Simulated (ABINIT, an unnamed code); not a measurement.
## Osmium: vibrational entropy S against temperature, fitted and tested on a withheld row

System: Osmium, 2 Os in the cell, space group P6_3/mmc. Cell as run: a = 2.751, b = 2.751, c = 4.352 Å, angles 90.0, 90.0, 120.0°, 2 atoms.

Method: DFT PBE, scalar-relativistic, plane waves, PseudoDojo norm-conserving pseudopotentials (ABINIT 10.8.3). Settings shared by all rows: cutoff 33 Ha, 12×12×6 k-mesh, nonlocal form Legendre, Gaussian occupations, smearing width 0.01 Ha, 3×3×2 q-mesh, DOS mesh 19×19×10. The base run prints -0.69 GPa, mostly the error of a finite basis; the relaxation, with a smoothed and higher cutoff, had brought the cell to rest. These are harmonic frequencies at zero temperature: anharmonic shifts and linewidths and thermal expansion are left out. Spin-orbit coupling is left out, which can matter for the heavy elements here. Electron-phonon sums were run after this but are left out, since no second program bore their λ out within 30 %; a λ that a log prints is not taken as a result. The q mesh stands for a supercell only 8.3 Å across, so branches between the solved wavevectors are rough. The cutoff lies under the value recommended for these files.

Harmonic thermodynamic functions per atom, summed over the density of states scaled to three modes an atom; melting is ignored.

Computed values, one withheld:

```tsv
temperature (K)	vibrational entropy S (J/mol-atom/K)
0	0.00
50	2.04
100	9.81
200	23.49
300	32.84
400	39.74
500	45.18
600	49.66
700	53.46
800	56.76
900	59.68
1000	?
```

Q: Choose a law, fit it, and give the withheld vibrational entropy S (temperature = 1000 K).

**Law.** At high temperature the harmonic entropy is S = 3R [ln(T/θ₀) + 1] + b/T², with kθ₀ the geometric mean of ħω, so S − 3R ln T is a straight line in 1/T² (3R = 24.943 J/(mol K), T in K). Only rows from 300 K up are used. In symbols, S − 3R ln T = c0 + c1 (10⁴/T²), with vibrational entropy S in J/mol-atom/K.

**Fit.** Least squares on 7 rows: the means are 0.0413953 for 10⁴/T² and -109.827 for S − 3R ln T; the sums about the means are Sxx = 0.00744136 and Sxy = 0.0423417. So c1 = Sxy/Sxx = 5.6901 and c0 = -109.827 − c1 × 0.0413953 = -110.063.

```tsv
temperature (K)	10⁴/T²	S − 3R ln T	computed	fit	computed − fit
300	0.11111	-109.4317	32.84	32.841	-0.001
400	0.0625	-109.7075	39.74	39.740	0.000
500	0.04	-109.8335	45.18	45.178	0.002
600	0.027778	-109.9012	49.66	49.656	0.004
700	0.020408	-109.9462	53.46	53.459	0.001
800	0.015625	-109.9769	56.76	56.763	-0.003
900	0.012346	-109.9949	59.68	59.682	-0.002
```

The intercept is 3R (1 − ln θ₀), so θ₀ = exp(1 − c0/3R) = 224 K, or 156 cm⁻¹.

**Prediction.** At temperature = 1000 K, 10⁴/T² = 0.01, the fit gives S − 3R ln T = -110.0061, so the law predicts 62.297 J/mol-atom/K. The computed value is 62.30 J/mol-atom/K, within one unit of its last digit of the prediction. The row lies beyond the fitted rows, so this is an extrapolation.

Wall times in the study that this comes from, which may hold more runs than are used here (ABINIT, PBE, Os, 2 atoms, k-mesh 12×12×6, cutoff 33 Ha), on shared hosts:

| run | q-mesh | hardware | wall time |
| --- | --- | --- | --- |
| single point | – | 16 MPI ranks of Arm Neoverse V2 | 8.7 s |
| phonons by linear response | 3×3×2 | 16 MPI ranks of Arm Neoverse V2 | 15 min |
| phonon density of states | 3×3×2 | 1 thread of Arm Neoverse V2 | 0.64 s |

Each time is that of one step. Some steps read the files of earlier runs, which need not all be listed here.

[Host names and launcher messages were left out of these logs when they were recorded.]

[Logs are printed without paths, hosts, clocks, repeated set-up lines and the standing remarks that a program may print on its own settings, such as how far it seeks lower states.]

[Hosts, paths, dates, database ids (printed as entryN), source tags and the programs' standing remarks are cut or masked in the printed files.]
